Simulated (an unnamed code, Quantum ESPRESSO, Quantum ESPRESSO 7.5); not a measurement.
## Charging Na(100), 5 layers

Aim: potential against charge for Na(100), 5 layers facing a metal electrode, and the capacitance that follows.

Method: plane-wave DFT, PBE, GBRV ultrasoft pseudopotentials (geometry by the unnamed code with PAW datasets; geometry under PBE), in Quantum ESPRESSO 7.5.

**Measured values to reproduce.**

“Anisotropic work function of elemental crystals” (2019, arxiv:1902.07811) quotes from earlier work for Na (polycrystalline sample, no single face): work function, loosely compared (polycrystalline sample, no single face) 2.75 eV.

## (1) The structure

The cell holds 5 atoms: 5 Na. Its edges and angles: a = 4.230 Å, b = 4.230 Å, c = 23.460 Å, α = 90.0°, β = 90.0°, γ = 90.0°. It derives from Na. Vacuum lies along c.

Structure file:

```cif
data_structure
_symmetry_space_group_name_H-M 'P 1'
_symmetry_Int_Tables_number 1
_cell_length_a 4.2300
_cell_length_b 4.2300
_cell_length_c 23.4600
_cell_angle_alpha 90.000
_cell_angle_beta 90.000
_cell_angle_gamma 90.000
_cell_volume 419.77
loop_
_atom_site_label
_atom_site_type_symbol
_atom_site_fract_x
_atom_site_fract_y
_atom_site_fract_z
_atom_site_occupancy
Na1 Na 0.00000 0.00000 0.31969 1
Na2 Na 0.50000 0.50000 0.40985 1
Na3 Na 0.00000 0.00000 0.50000 1
Na4 Na 0.50000 0.50000 0.59015 1
Na5 Na 0.00000 0.00000 0.68031 1
```

## (2) Relaxation with the unnamed code

A relaxation in the unnamed code fixes the structure of this slab for the runs on it.

input.yaml reads:

```yaml
crystal:
  lattice:
    - [4.23, 0.0, 0.0]
    - [0.0, 4.23, 0.0]
    - [0.0, 0.0, 23.46]
  atoms:
    - { symbol: Na, position: [0.0, 0.0, 0.3196930946] }
    - { symbol: Na, position: [0.5, 0.5, 0.4098465473] }
    - { symbol: Na, position: [0.0, 0.0, 0.5] }
    - { symbol: Na, position: [0.5, 0.5, 0.5901534527] }
    - { symbol: Na, position: [0.0, 0.0, 0.6803069054] }
kpoints:
  mp_grid: { grid: [6, 6, 1] }
hamiltonian:
  xc: pbe
scf:
  occupations: { method: fermi_dirac, width: 0.1 }
  convergence: { dr2_threshold: 1.0e-08 }
efield:
  axis: 3
  dipole_correction: true
  ramp_position: 0.97
  ramp_width: 0.04
relax:
  f_tol: 0.01
  constraints: [{ sites: [0, 1, 2] }]
output:
  write_potential: true
  write_density: true
  volumetric_format: npy
```

Started as:

```bash
$ dft run input.yaml --threads 4 --pin off --max-ram 8192MiB --backend cpu --events-out ev --progress --plain --runs-dir out
```

Numbers of over 12 decimals in the logs are rounded to 6 here.

What it wrote:

```text
Engine: dft, aarch64-unknown-linux-gnu
Pseudopotentials: kind: paw
Pseudopotential: Na, paw, valence charge 9, recommended cutoff 420 eV (normal), Na.paw
Functional definition: PBE
  parameter kappa = 0.804
  parameter beta = 0.066725
  exchange = pbe_x(kappa = kappa, mu = beta*pi^2/3)
  correlation = pbe_c(beta = beta)
Crystal: 5 atoms, lattice volume = 419.767 Å³
Basis set: ecut = 420 eV, 8091 PW (Γ), exchange–correlation on 60×60×320 points (8 copies of the dense FFT grid, shifted against one another)
Bands: 28, of which v1, the nominal top of the filled ones, is band 23 counted from 1 (22 counted from 0)
Symmetry: 8 space group operations
k-points: 10 of 36
Non-local potential: Na, projectors of the file, l = 0: 3, l = 1: 2, l = 2: 1
PAW form: soft (Blöchl's): semilocal exchange-correlation on the pseudo side does not see the compensation charge
PAW one-centre angular grid: Na, 110 points (default); XC on 64 Gauss nodes
Initial density: superposition of atomic densities (neutral atoms: chi_scale 0, normalization atom), corrected by the library's trained network
Initial wavefunctions: pseudopotential atomic-orbital guess
Functional: x = pbe(κ = 0.804, μ = 0.219515), c = pbe(β = 0.066725)
SCF iter   1: F=—  HF=-7431.623501 eV  |F-HF|=—  |Δ(HF+E_count)|=         —  Δρ=8.77e-4  dr2=5.34e-2  ethr=1.77e-3  p=0.000 e·Å  D=2.31e-5 V/Å  ΔV_dip=-0.00 eV  dr2_dipole=1.29e-7  V_vac-E_F(+/−)=2.69/2.69 eV  ⟨swp⟩=8.9  Hψ=1395  notcnv=0
efield: sawtooth ramp at fractional position 0.9700 (set: `efield.ramp_position`, or a place that a band, a saddle search or an elastic batch's reference lends), width 0.0400; the density the first Hamiltonian is built on has a dipole p = 0.000 e·Å; the dipole correction subtracts the counter field D = 2.31e-5 V/Å, which shifts the + side's vacuum level by -0.00 eV against the − side's; the planar-averaged density in the ramp window peaks in size at 1.2e-5 e/Å³
preconditioner: auto → LDOS  [metal: Δε(μ)=0.008 eV  Ē_g=2.818 eV  σ=0.100 eV  W_gap=0.02  n_scr=50 (ndim 8)  ℏωp=4.1 eV  f_vac=0.484  D(μ)=3.82/eV (n_scr^D=8)  β→1.0]
SCF iter   2: F=—  HF=-7431.617430 eV  |F-HF|=—  |Δ(HF+E_count)|=   6.07e-3  Δρ=4.55e-4  dr2=3.89e-3  ethr=1.19e-4  p=0.000 e·Å  D=3.91e-6 V/Å  ΔV_dip=-0.00 eV  dr2_dipole=1.86e-9  V_vac-E_F(+/−)=2.67/2.67 eV  ⟨swp⟩=1.8  Hψ=378  notcnv=0
SCF iter   3: F=—  HF=-7431.617470 eV  |F-HF|=—  |Δ(HF+E_count)|=   3.95e-5  Δρ=4.36e-4  dr2=5.99e-4  ethr=8.64e-6  p=0.000 e·Å  D=4.50e-6 V/Å  ΔV_dip=-0.00 eV  dr2_dipole=2.51e-9  V_vac-E_F(+/−)=2.66/2.66 eV  ⟨swp⟩=2.0  Hψ=522  notcnv=0
SCF iter   4: F=—  HF=-7431.617197 eV  |F-HF|=—  |Δ(HF+E_count)|=   2.73e-4  Δρ=5.85e-5  dr2=3.73e-5  ethr=1.33e-6  p=0.000 e·Å  D=4.39e-6 V/Å  ΔV_dip=-0.00 eV  dr2_dipole=8.73e-10  V_vac-E_F(+/−)=2.65/2.65 eV  ⟨swp⟩=2.0  Hψ=483  notcnv=0
SCF iter   5: F=—  HF=-7431.617113 eV  |F-HF|=—  |Δ(HF+E_count)|=   8.37e-5  Δρ=1.14e-5  dr2=2.78e-6  ethr=8.29e-8  p=0.000 e·Å  D=5.65e-6 V/Å  ΔV_dip=-0.00 eV  dr2_dipole=1.68e-10  V_vac-E_F(+/−)=2.64/2.65 eV  ⟨swp⟩=2.3  Hψ=434  notcnv=0
SCF iter   6: F=—  HF=-7431.617083 eV  |F-HF|=—  |Δ(HF+E_count)|=   3.00e-5  Δρ=4.52e-6  dr2=1.17e-7  ethr=6.17e-9  p=0.000 e·Å  D=6.22e-6 V/Å  ΔV_dip=-0.00 eV  dr2_dipole=2.44e-12  V_vac-E_F(+/−)=2.64/2.64 eV  ⟨swp⟩=2.0  Hψ=308  notcnv=0
SCF iter   7: F=—  HF=-7431.617083 eV  |F-HF|=—  |Δ(HF+E_count)|=   7.37e-9  Δρ=2.66e-6  dr2=2.49e-8  ethr=2.22e-11  p=0.000 e·Å  D=6.29e-6 V/Å  ΔV_dip=-0.00 eV  dr2_dipole=4.61e-13  V_vac-E_F(+/−)=2.64/2.64 eV  ⟨swp⟩=8.1  Hψ=1685  notcnv=0
SCF iter   8: F=-7431.617083 eV  HF=-7431.617083 eV  |F-HF|=2.92e-9  |Δ(HF+E_count)|=   1.38e-9  Δρ=5.96e-7  dr2=4.68e-9  ethr=2.22e-11  p=0.000 e·Å  D=6.29e-6 V/Å  ΔV_dip=-0.00 eV  dr2_dipole=2.47e-13  V_vac-E_F(+/−)=2.64/2.64 eV  ⟨swp⟩=7.1  Hψ=1461  notcnv=0
SCF 1 converged in 8 iterations: F = -7431.617083 eV  dr2 = 4.68e-9
  greatest PAW one-centre occupation: 0.999 electrons in one spin orbital (limit 2), on the Na atom at site 4 (counted from 0), in its partial waves of l = 0
relax step   1: F+E_penalty+E_count = -7431.61708344 eV  Δ(F+E_penalty+E_count) = +0.000e0 eV  max|allowed force component| = 1.629e-2 eV/Å  Δτ_max = 0.0000 Å  (8 SCF iters, accepted)
Initial density: handed on by an earlier stage of this run
Initial wavefunctions: those handed on with the density
iter 1 solved again at ethr=3.05e-7 eV; its pass at ethr=3.10e-3 eV (dr2=1.37e-4 eV) is discarded
SCF iter   1: F=—  HF=-7431.617458 eV  |F-HF|=—  |Δ(HF+E_count)|=         —  Δρ=4.31e-5  dr2=1.30e-4  ethr=3.05e-7  p=0.000 e·Å  D=5.82e-6 V/Å  ΔV_dip=-0.00 eV  dr2_dipole=2.04e-5  V_vac-E_F(+/−)=2.64/2.64 eV  ⟨swp⟩=2.2  Hψ=884  notcnv=0
efield: sawtooth ramp at fractional position 0.9700 (set: `efield.ramp_position`, or a place that a band, a saddle search or an elastic batch's reference lends), width 0.0400; the density the first Hamiltonian is built on has a dipole p = 0.000 e·Å; the dipole correction subtracts the counter field D = 5.82e-6 V/Å, which shifts the + side's vacuum level by -0.00 eV against the − side's; the planar-averaged density in the ramp window peaks in size at 1.3e-5 e/Å³
preconditioner: auto → LDOS  [metal: Δε(μ)=0.039 eV  Ē_g=2.792 eV  σ=0.100 eV  W_gap=0.10  n_scr=50 (ndim 8)  ℏωp=4.1 eV  f_vac=0.489  D(μ)=3.79/eV (n_scr^D=8)  β→1.0]
SCF iter   2: F=—  HF=-7431.617443 eV  |F-HF|=—  |Δ(HF+E_count)|=   1.57e-5  Δρ=1.38e-5  dr2=7.76e-6  ethr=2.88e-7  p=0.000 e·Å  D=6.32e-5 V/Å  ΔV_dip=-0.00 eV  dr2_dipole=1.00e-6  V_vac-E_F(+/−)=2.64/2.64 eV  ⟨swp⟩=1.2  Hψ=282  notcnv=0
SCF iter   3: F=—  HF=-7431.617329 eV  |F-HF|=—  |Δ(HF+E_count)|=   1.14e-4  Δρ=4.18e-6  dr2=3.69e-7  ethr=1.72e-8  p=0.000 e·Å  D=2.96e-5 V/Å  ΔV_dip=-0.00 eV  dr2_dipole=4.46e-8  V_vac-E_F(+/−)=2.64/2.64 eV  ⟨swp⟩=1.9  Hψ=295  notcnv=0
SCF iter   4: F=—  HF=-7431.617329 eV  |F-HF|=—  |Δ(HF+E_count)|=   4.86e-8  Δρ=2.37e-6  dr2=3.46e-8  ethr=8.19e-10  p=0.000 e·Å  D=1.29e-5 V/Å  ΔV_dip=-0.00 eV  dr2_dipole=3.06e-9  V_vac-E_F(+/−)=2.64/2.64 eV  ⟨swp⟩=2.0  Hψ=404  notcnv=0
SCF iter   5: F=-7431.617329 eV  HF=-7431.617329 eV  |F-HF|=4.25e-9  |Δ(HF+E_count)|=  2.57e-10  Δρ=8.19e-7  dr2=7.82e-9  ethr=2.22e-11  p=0.000 e·Å  D=3.74e-6 V/Å  ΔV_dip=-0.00 eV  dr2_dipole=7.80e-10  V_vac-E_F(+/−)=2.64/2.64 eV  ⟨swp⟩=7.3  Hψ=1474  notcnv=0
SCF 2 converged in 5 iterations: F = -7431.617329 eV  dr2 = 7.82e-9
relax step   2: F+E_penalty+E_count = -7431.61732902 eV  Δ(F+E_penalty+E_count) = -2.456e-4 eV  max|allowed force component| = 1.469e-2 eV/Å  Δτ_max = 0.0129 Å  (5 SCF iters, accepted)
[...]
preconditioner: auto → LDOS  [metal: Δε(μ)=0.032 eV  Ē_g=2.810 eV  σ=0.100 eV  W_gap=0.08  n_scr=50 (ndim 8)  ℏωp=4.1 eV  f_vac=0.494  D(μ)=3.84/eV (n_scr^D=8)  β→1.0]
SCF iter   2: F=—  HF=-7431.618181 eV  |F-HF|=—  |Δ(HF+E_count)|=   1.66e-4  Δρ=1.23e-4  dr2=1.51e-3  ethr=2.62e-5  p=0.003 e·Å  D=1.27e-3 V/Å  ΔV_dip=-0.03 eV  dr2_dipole=8.12e-4  V_vac-E_F(+/−)=2.62/2.65 eV  ⟨swp⟩=1.0  Hψ=360  notcnv=0
SCF iter   3: F=—  HF=-7431.618142 eV  |F-HF|=—  |Δ(HF+E_count)|=   3.95e-5  Δρ=5.13e-5  dr2=1.86e-4  ethr=3.35e-6  p=0.001 e·Å  D=4.61e-4 V/Å  ΔV_dip=-0.01 eV  dr2_dipole=7.94e-5  V_vac-E_F(+/−)=2.63/2.64 eV  ⟨swp⟩=1.0  Hψ=280  notcnv=0
SCF iter   4: F=—  HF=-7431.618144 eV  |F-HF|=—  |Δ(HF+E_count)|=   2.48e-6  Δρ=2.20e-5  dr2=1.74e-6  ethr=4.14e-7  p=-0.000 e·Å  D=-2.74e-5 V/Å  ΔV_dip=0.00 eV  dr2_dipole=4.03e-9  V_vac-E_F(+/−)=2.64/2.64 eV  ⟨swp⟩=1.9  Hψ=292  notcnv=0
SCF iter   5: F=—  HF=-7431.618047 eV  |F-HF|=—  |Δ(HF+E_count)|=   9.73e-5  Δρ=1.02e-5  dr2=6.18e-7  ethr=3.87e-9  p=-0.000 e·Å  D=-7.31e-5 V/Å  ΔV_dip=0.00 eV  dr2_dipole=9.26e-8  V_vac-E_F(+/−)=2.64/2.64 eV  ⟨swp⟩=2.0  Hψ=509  notcnv=0
SCF iter   6: F=—  HF=-7431.618047 eV  |F-HF|=—  |Δ(HF+E_count)|=   5.05e-8  Δρ=2.59e-6  dr2=1.67e-7  ethr=1.37e-9  p=-0.000 e·Å  D=-9.50e-5 V/Å  ΔV_dip=0.00 eV  dr2_dipole=4.82e-8  V_vac-E_F(+/−)=2.64/2.64 eV  ⟨swp⟩=2.0  Hψ=494  notcnv=0
SCF iter   7: F=—  HF=-7431.618047 eV  |F-HF|=—  |Δ(HF+E_count)|=   3.85e-9  Δρ=6.42e-7  dr2=1.41e-8  ethr=3.70e-10  p=-0.000 e·Å  D=-1.11e-4 V/Å  ΔV_dip=0.00 eV  dr2_dipole=2.17e-9  V_vac-E_F(+/−)=2.64/2.64 eV  ⟨swp⟩=1.8  Hψ=295  notcnv=0
SCF iter   8: F=-7431.618047 eV  HF=-7431.618047 eV  |F-HF|=9.18e-10  |Δ(HF+E_count)|=   1.12e-8  Δρ=1.34e-7  dr2=2.88e-10  ethr=2.22e-11  p=-0.000 e·Å  D=-1.19e-4 V/Å  ΔV_dip=0.00 eV  dr2_dipole=7.77e-12  V_vac-E_F(+/−)=2.64/2.64 eV  ⟨swp⟩=7.5  Hψ=1492  notcnv=0
SCF 3 converged in 8 iterations: F = -7431.618047 eV  dr2 = 2.88e-10
relax step   3: F+E_penalty+E_count = -7431.61804686 eV  Δ(F+E_penalty+E_count) = -7.178e-4 eV  max|allowed force component| = 1.153e-2 eV/Å  Δτ_max = 0.1054 Å  (8 SCF iters, accepted)
SCF iter   1: F=—  HF=-7431.618258 eV  |F-HF|=—  |Δ(HF+E_count)|=         —  Δρ=5.16e-5  dr2=2.14e-4  ethr=1.00e-5  p=-0.000 e·Å  D=-1.19e-4 V/Å  ΔV_dip=0.00 eV  dr2_dipole=6.58e-5  V_vac-E_F(+/−)=2.64/2.64 eV  ⟨swp⟩=3.1  Hψ=558  notcnv=0
efield: sawtooth ramp at fractional position 0.9700 (set: `efield.ramp_position`, or a place that a band, a saddle search or an elastic batch's reference lends), width 0.0400; the density the first Hamiltonian is built on has a dipole p = -0.000 e·Å; the dipole correction subtracts the counter field D = -1.19e-4 V/Å, which shifts the + side's vacuum level by +0.00 eV against the − side's; the planar-averaged density in the ramp window peaks in size at 1.3e-5 e/Å³
preconditioner: auto → LDOS  [metal: Δε(μ)=0.036 eV  Ē_g=2.803 eV  σ=0.100 eV  W_gap=0.09  n_scr=50 (ndim 8)  ℏωp=4.1 eV  f_vac=0.494  D(μ)=3.83/eV (n_scr^D=8)  β→1.0]
SCF iter   2: F=—  HF=-7431.618242 eV  |F-HF|=—  |Δ(HF+E_count)|=   1.67e-5  Δρ=1.93e-5  dr2=1.83e-5  ethr=4.77e-7  p=-0.000 e·Å  D=-4.80e-5 V/Å  ΔV_dip=0.00 eV  dr2_dipole=1.94e-6  V_vac-E_F(+/−)=2.64/2.64 eV  ⟨swp⟩=1.1  Hψ=361  notcnv=0
SCF iter   3: F=—  HF=-7431.618164 eV  |F-HF|=—  |Δ(HF+E_count)|=   7.77e-5  Δρ=7.56e-6  dr2=5.00e-7  ethr=4.07e-8  p=-0.000 e·Å  D=-5.02e-5 V/Å  ΔV_dip=0.00 eV  dr2_dipole=1.98e-8  V_vac-E_F(+/−)=2.64/2.64 eV  ⟨swp⟩=2.0  Hψ=298  notcnv=0
SCF iter   4: F=—  HF=-7431.618144 eV  |F-HF|=—  |Δ(HF+E_count)|=   1.99e-5  Δρ=4.99e-6  dr2=7.28e-8  ethr=1.11e-9  p=-0.000 e·Å  D=-6.44e-5 V/Å  ΔV_dip=0.00 eV  dr2_dipole=1.43e-10  V_vac-E_F(+/−)=2.64/2.64 eV  ⟨swp⟩=2.0  Hψ=505  notcnv=0
SCF iter   5: F=—  HF=-7431.618144 eV  |F-HF|=—  |Δ(HF+E_count)|=   2.55e-8  Δρ=1.22e-6  dr2=1.01e-8  ethr=1.62e-10  p=-0.000 e·Å  D=-7.06e-5 V/Å  ΔV_dip=0.00 eV  dr2_dipole=9.00e-10  V_vac-E_F(+/−)=2.64/2.64 eV  ⟨swp⟩=2.0  Hψ=500  notcnv=0
SCF iter   6: F=-7431.618144 eV  HF=-7431.618144 eV  |F-HF|=1.09e-9  |Δ(HF+E_count)|=   4.47e-9  Δρ=2.04e-7  dr2=1.01e-9  ethr=2.22e-11  p=-0.000 e·Å  D=-7.75e-5 V/Å  ΔV_dip=0.00 eV  dr2_dipole=2.15e-10  V_vac-E_F(+/−)=2.64/2.64 eV  ⟨swp⟩=7.0  Hψ=1426  notcnv=0
SCF 4 converged in 6 iterations: F = -7431.618144 eV  dr2 = 1.01e-9
relax step   4: F+E_penalty+E_count = -7431.61814403 eV  Δ(F+E_penalty+E_count) = -9.717e-5 eV  max|allowed force component| = 4.835e-3 eV/Å  Δτ_max = 0.0202 Å  (6 SCF iters, accepted)
NSCF: frozen V_eff on 10 k-points
the band table was solved once a step of the walk had ended and its energy, with any forces and stress, was formed, with the checks that follow a solve (1413 applications of the Hamiltonian). They found nothing against the state; the energy, forces and stress were not computed again (output.eigenvalues in the input reference)
WARN: The output density's exchange-correlation potential varies sharply where the density is thin. Do not read a vacuum level from v_tot or v_xc, or from such a field of the output density. On a cell that repeats whose density bears no net charge and no dipole along the vacuum's axis use v_es (v_loc + v_h of the components); under efield.dipole_correction with no amplitude use v_es + v_field, which holds any externa [...]
SCF converged after 6 iterations
Free energy (F): -7431.618144 eV
Harris-Foulkes:  -7431.618144 eV  (|F-HF|=1.09e-9)
Internal energy: -7431.503387 eV  (E = F + TS)
E sigma→0 (E₀):  -7431.560765 eV
Entropy (-TS):   -0.114757 eV (-22.951 meV/atom)
Fermi energy:    -0.652755 eV
Dipole field:    D = -0.000091 V/Å  (p = -0.000211 e·Å, saw-weighted, corrected)
Work function:   Φ+ = 2.6399 eV   Φ− = 2.6378 eV
Levels:          The Fermi level and band energies are counted from a zero that moves with the ramp; work functions are not
--- Per-component energies (eV) ---
  E_band       = -1317.925825
  E_kinetic    = 600.019832
  E_local      = -19929.265864  (includes V_loc(G=0)·N_el)
  E_nonlocal   = 575.334028
  E_hartree    = 8940.455891
  E_xc         = -190.846331
  E_vxc        = -245.176004  (∫ρ·V_xc dr)
  E_paw        = -1315.857912  (= ΣΔE_a)
  E_vpaw       = -199.753137  (= ΣTr[D̂ρ^β])
  E_aug_tail   = -0.000158  (compensation charges beyond the density's cutoff)
  E_efield     = 0.000000  (sawtooth field / dipole correction)
  E_vefield    = 0.000813  (∫n·V_field dr)
  E_ewald      = 3888.657128
  E_smearing   = -0.114757  (= −TS)
  E_closure    = 0.000000  (closes the sum)
  Σ components = -7431.618144   (vs F -7431.618144, Δ=0.00e0)
--- Forces (eV/Å), atoms counted from 1 ---
  atom   1  Na    -0.00000000     0.00000000     0.01722067
  atom   2  Na     0.00000000     0.00000000     0.00424764
  atom   3  Na     0.00000000     0.00000000    -0.02427750
  atom   4  Na    -0.00000000     0.00000000     0.00483513
  atom   5  Na    -0.00000000     0.00000000    -0.00202314
  max |Σ_I F_I| component: 2.80e-6 eV/Å
--- Band table (eV; the first three rows and the last of 10) ---
  k-point 0: bands = [... 19 lower, -25.5453, -3.6511, -2.9371, -1.8541, -0.6132, 0.5416, 1.6028, 1.8660, ... 1 higher]
  k-point 1: bands = [... 19 lower, -25.5459, -3.4113, -2.6997, -1.6201, -0.3843, 0.7622, 1.8196, 1.9859, ... 1 higher]
  k-point 2: bands = [... 19 lower, -25.5468, -2.6984, -1.9937, -0.9242, 0.0640, 0.2832, 0.7811, 1.4108, ... 1 higher]
  k-point 9: bands = [... 19 lower, -25.5470, 0.3040, 0.3040, 0.7255, 0.8296, 0.9614, 0.9614, 1.3159, ... 1 higher]
--- Relaxed structure (4 steps of the walk, 4 accepted, 0 SCFs on fresh bases) ---
  F+E_penalty+E_count = -7431.61814403 eV   max|allowed force component| = 4.835e-3 eV/Å
  atoms:
    - { symbol: Na, position: [0.0, 0.0, 0.3196930946] }
    - { symbol: Na, position: [0.5, 0.5, 0.409847] }
    - { symbol: Na, position: [0.0, 0.0, 0.5] }
    - { symbol: Na, position: [0.5, 0.5, 0.587051] }
    - { symbol: Na, position: [0, 0.0, 0.675673] }
```

Run time: 6 s. Hardware: 4 threads of Arm Neoverse V2, shared host; peak memory 0.61 GiB.

Relaxation path:

```csv
step,energy less that of the first step (eV),largest force component (eV/Å)
1,0.0000,0.0163
2,-0.0002,0.0147
3,-0.0010,0.0115
4,-0.0011,0.0048
```

Forces are held to the 8 operations that the run works with; a distortion that breaks them can't arise in this run.

The atoms that moved most (Å):

```csv
atom,dx,dy,dz,length
Na5,0.000,0.000,-0.109,0.109
Na4,0.000,0.000,-0.073,0.073
```

The relaxed structure:

```xyz
5
Lattice="4.2300 0.0000 0.0000 0.0000 4.2300 0.0000 0.0000 0.0000 23.4600" Properties=species:S:1:pos:R:3
Na    0.0000    0.0000    7.5000
Na    2.1150    2.1150    9.6150
Na    0.0000    0.0000   11.7300
Na    2.1150    2.1150   13.7722
Na    0.0000    0.0000   15.8513
```

 Held were the atoms numbered 1, 2 and 3; the forces quoted are those on the free ones.

Read from the output:

```
free energy                     : -7431.6181 eV
energy at zero smearing         : -7431.5608 eV
smearing term TS                : 0.1148 eV
Fermi energy                    : -0.6528 eV
symmetry operations             : 8
work function of the upper face : 2.640 eV
work function of the lower face : 2.638 eV
dipole along the normal         : -2.11e-4 e·Å
```

[end of part 1 of 6]

[Logs are printed without paths, hosts, clocks, repeated set-up lines and the standing remarks that a program may print on its own settings, such as how far it seeks lower states.]

[Hosts, paths, dates, database ids (printed as entryN), source tags and the programs' standing remarks are cut or masked in the printed files.]

[Maps of the electrostatic potential energy from the unnamed code leave out the sawtooth potential of an applied field or a dipole correction, so their vacuum need not be flat; planar profiles and work functions include it.]
